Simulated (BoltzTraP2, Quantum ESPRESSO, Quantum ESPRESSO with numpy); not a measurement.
# ZnO (zincite): deformation potentials from strained cells, part 2 of 2

Aim: how do the band edges of ZnO (zincite) move and split under small strains?

Quantum ESPRESSO 7.5; DFT PBE, scalar-relativistic, plane waves, PseudoDojo norm-conserving pseudopotentials.

So far. Step 2 (Ground state): At this level the gap is 0.87 eV on the k-mesh of the self-consistent run, which can miss the band edges. Step 3 (Curvature at the band edges): The refined gap is 0.872 eV, within a few meV of the value on the ground-state mesh.

## (13) Strained cell: along z, +1 %

Contents of bands.in:

```
&control
  verbosity = 'high'
   calculation = 'bands'
   prefix = 'x'
   outdir = './tmp'
   pseudo_dir = './pseudo'
/
&system
  nbnd = 34
   ibrav = 0
   nat = 4
   ntyp = 2
   ecutwfc = 84.0
   occupations = 'fixed'
/
&electrons
  diago_full_acc = .true.
  diago_thr_init = 1.0d-9
   conv_thr = 1.0d-10
   mixing_beta = 0.7
   electron_maxstep = 100
/
ATOMIC_SPECIES
 Zn     65.3800  Zn.upf
 O      15.9990  O.upf
CELL_PARAMETERS angstrom
     3.249308000    0.000000000    0.000000000
    -1.624654000    2.813983000    0.000000000
     0.000000000    0.000000000    5.257766090
ATOMIC_POSITIONS crystal
 Zn     0.333333000   0.666667000   0.500223002
 Zn     0.666667000   0.333333000   0.000223002
 O      0.666667000   0.333333000   0.378786998
 O      0.333333000   0.666667000   0.878786998
K_POINTS crystal
 2
   0.000000000  0.000000000  0.000000000 1
   0.000000000  0.000000000  0.000000000 1
```

Launch:

```sh
> OMP_NUM_THREADS=1 mpirun -n 8 pw.x -nk 8 -in bands.in > bands.out
```

Wall time 2.6 s (8 MPI ranks of Arm Neoverse N1, shared host); peak memory 0.3 GiB.

From the highest filled level of the list; bands 1 to 26 are filled. Levels at the listed points:

```
k1  k2  k3  band 24 (eV)  band 25 (eV)  band 26 (eV)  band 27 (eV)  band 28 (eV)  band 29 (eV)
 0   0   0       -0.0853             0             0        0.8421         5.278         8.171
 0   0   0       -0.0853             0             0        0.8421         5.278         8.171
```

## (14) Ground state of the strained cell: along z, -1 %

The cell differs from the one that the last finished run ended in (c 5.258 → 5.154 Å).

Contents of relax.in:

```
&control
   calculation = 'relax'
   prefix = 'x'
   outdir = './tmp'
   pseudo_dir = './pseudo'
   tprnfor = .true.
   tstress = .true.
   forc_conv_thr = 2.0d-05
   etot_conv_thr = 1.0d-07
   nstep = 40
/
&system
   ibrav = 0
   nat = 4
   ntyp = 2
   ecutwfc = 84.0
   occupations = 'fixed'
   nbnd = 28
/
&electrons
   conv_thr = 1.0d-10
   mixing_beta = 0.7
   electron_maxstep = 100
/
&ions
/
ATOMIC_SPECIES
 Zn     65.3800  Zn.upf
 O      15.9990  O.upf
CELL_PARAMETERS angstrom
     3.249308000    0.000000000    0.000000000
    -1.624654000    2.813983000    0.000000000
     0.000000000    0.000000000    5.153651910
ATOMIC_POSITIONS crystal
 Zn     0.333333000   0.666667000   0.500000000
 Zn     0.666667000   0.333333000   0.000000000
 O      0.666667000   0.333333000   0.379010000
 O      0.333333000   0.666667000   0.879010000
K_POINTS automatic
 9 9 4 0 0 0
```

Launch:

```sh
> OMP_NUM_THREADS=1 mpirun -n 8 pw.x -nk 8 -in relax.in > relax.out
```

The job ended after 76 s (8 MPI ranks; peak memory 0.3 GiB).

The relaxation ends 1.1 meV an atom lower, with a largest force of 6.8e-5 eV/Å.

## (15) Strained cell: along z, -1 %

bands.in, as its differences from that of step 13:

```diff
@@ -28,8 +28,8 @@
     -1.624654000    2.813983000    0.000000000
-     0.000000000    0.000000000    5.257766090
+     0.000000000    0.000000000    5.153651910
 ATOMIC_POSITIONS crystal
- Zn     0.333333000   0.666667000   0.500223002
- Zn     0.666667000   0.333333000   0.000223002
- O      0.666667000   0.333333000   0.378786998
- O      0.333333000   0.666667000   0.878786998
+ Zn     0.333333000   0.666667000   0.497546480
+ Zn     0.666667000   0.333333000  -0.002453520
+ O      0.666667000   0.333333000   0.381463520
+ O      0.333333000   0.666667000   0.881463520
 K_POINTS crystal
```

Launch:

```sh
> OMP_NUM_THREADS=1 mpirun -n 8 pw.x -nk 8 -in bands.in > bands.out
```

Run time: 2.5 s. Hardware: 8 MPI ranks; peak memory 0.3 GiB.

From the highest filled level of the list; bands 1 to 26 are filled. Levels at the listed points:

```
k1  k2  k3  band 24 (eV)  band 25 (eV)  band 26 (eV)  band 27 (eV)  band 28 (eV)  band 29 (eV)
 0   0   0       -0.0839             0             0        0.8993         5.281          8.41
 0   0   0       -0.0839             0             0        0.8993         5.281          8.41
```

## (16) Deformation potentials

Levels of different cells share no zero. Differences between bands need none; single edges are taken against the potential at the nuclei and a deep semicore band.

This step: DFT PBE, scalar-relativistic, plane waves, PseudoDojo norm-conserving pseudopotentials (Quantum ESPRESSO with numpy post-processing).

This step gave:

- modulus for uniform scaling (Voigt): 155.9 GPa
- conduction volume potential: -2.63 eV, from the deepest semicore band
- valence volume potential: -1.027 eV, from the deepest semicore band
- longitudinal constants: 220.1, 220.1, 210.5 GPa, along x, y and z of the run's Cartesian frame, ions relaxed
- bulk modulus: 155.4 GPa
- volume deformation potential of the gap: -1.603 eV, dE_gap/dlnV

Central differences at +-0.01; hydro per unit volume strain; mean over a degenerate set; potential at the nuclei: smooth potential under a Gaussian of 0.2 Å, mean over atoms; neither reference gives absolute potentials; axial rows are left out, since a level close to the edge can cross it under strain. Deformation, by row:

```
strain        band  point  kx (Å⁻¹)  ky (Å⁻¹)  kz (Å⁻¹)  dE/d(strain), from the electrostatic potential at the nuclei (eV)  the same from the deepest semicore band (eV)  lowest branch less the mean (eV)  highest branch less the mean (eV)
 hydro  conduction      Γ         0         0         0                                                             -3.506                                         -2.63                                 -                                  -
 hydro     valence      Γ         0         0         0                                                             -1.903                                        -1.027                                 0                                  0
```

One per cent more volume, by uniform scaling, moves the gap of 0.87 eV by -16 meV.

## (17) Results

- modulus for uniform scaling (Voigt): 155.9 GPa
- conduction volume potential: -2.63 eV, from the deepest semicore band
- valence volume potential: -1.027 eV, from the deepest semicore band
- longitudinal constants: 220.1, 220.1, 210.5 GPa, along x, y and z of the run's Cartesian frame, ions relaxed
- bulk modulus: 155.4 GPa
- volume deformation potential of the gap: -1.603 eV, dE_gap/dlnV

**Reading.** The gap changes by -1.60 eV per unit of uniform volume strain; no pressure coefficient is given, since the simple scheme used here fails for monoclinic and triclinic cells, for very soft cells and where levels near the edge can cross. Uniform shrinking of the cell opens the gap. Differences between bands need no reference. Shifts of a single edge depend on the reference, and neither one used here is absolute.

Computed beside measured:

| quantity | measured | PBE PseudoDojo norm-conserving, Quantum ESPRESSO |
| --- | --- | --- |
| band gap (least gap) (eV) | 3.38 | 0.87 (-2.51 eV) |

Measured values from pmc:10652265 (2023).

Verdict: The band gap is off by -2.51 eV: a clear miss. Local and semilocal functionals usually give gaps below the measured ones. Zero-point and thermal motion shift the measured gap. No cell relaxation is part of this session.

[Launcher and loader lines and one remark on files are left out of these logs.]

[Logs are printed without paths, hosts, clocks, repeated set-up lines and the standing remarks that a program may print on its own settings, such as how far it seeks lower states.]

[Hosts, paths, dates, database ids (printed as entryN), source tags and the programs' standing remarks are cut or masked in the printed files.]
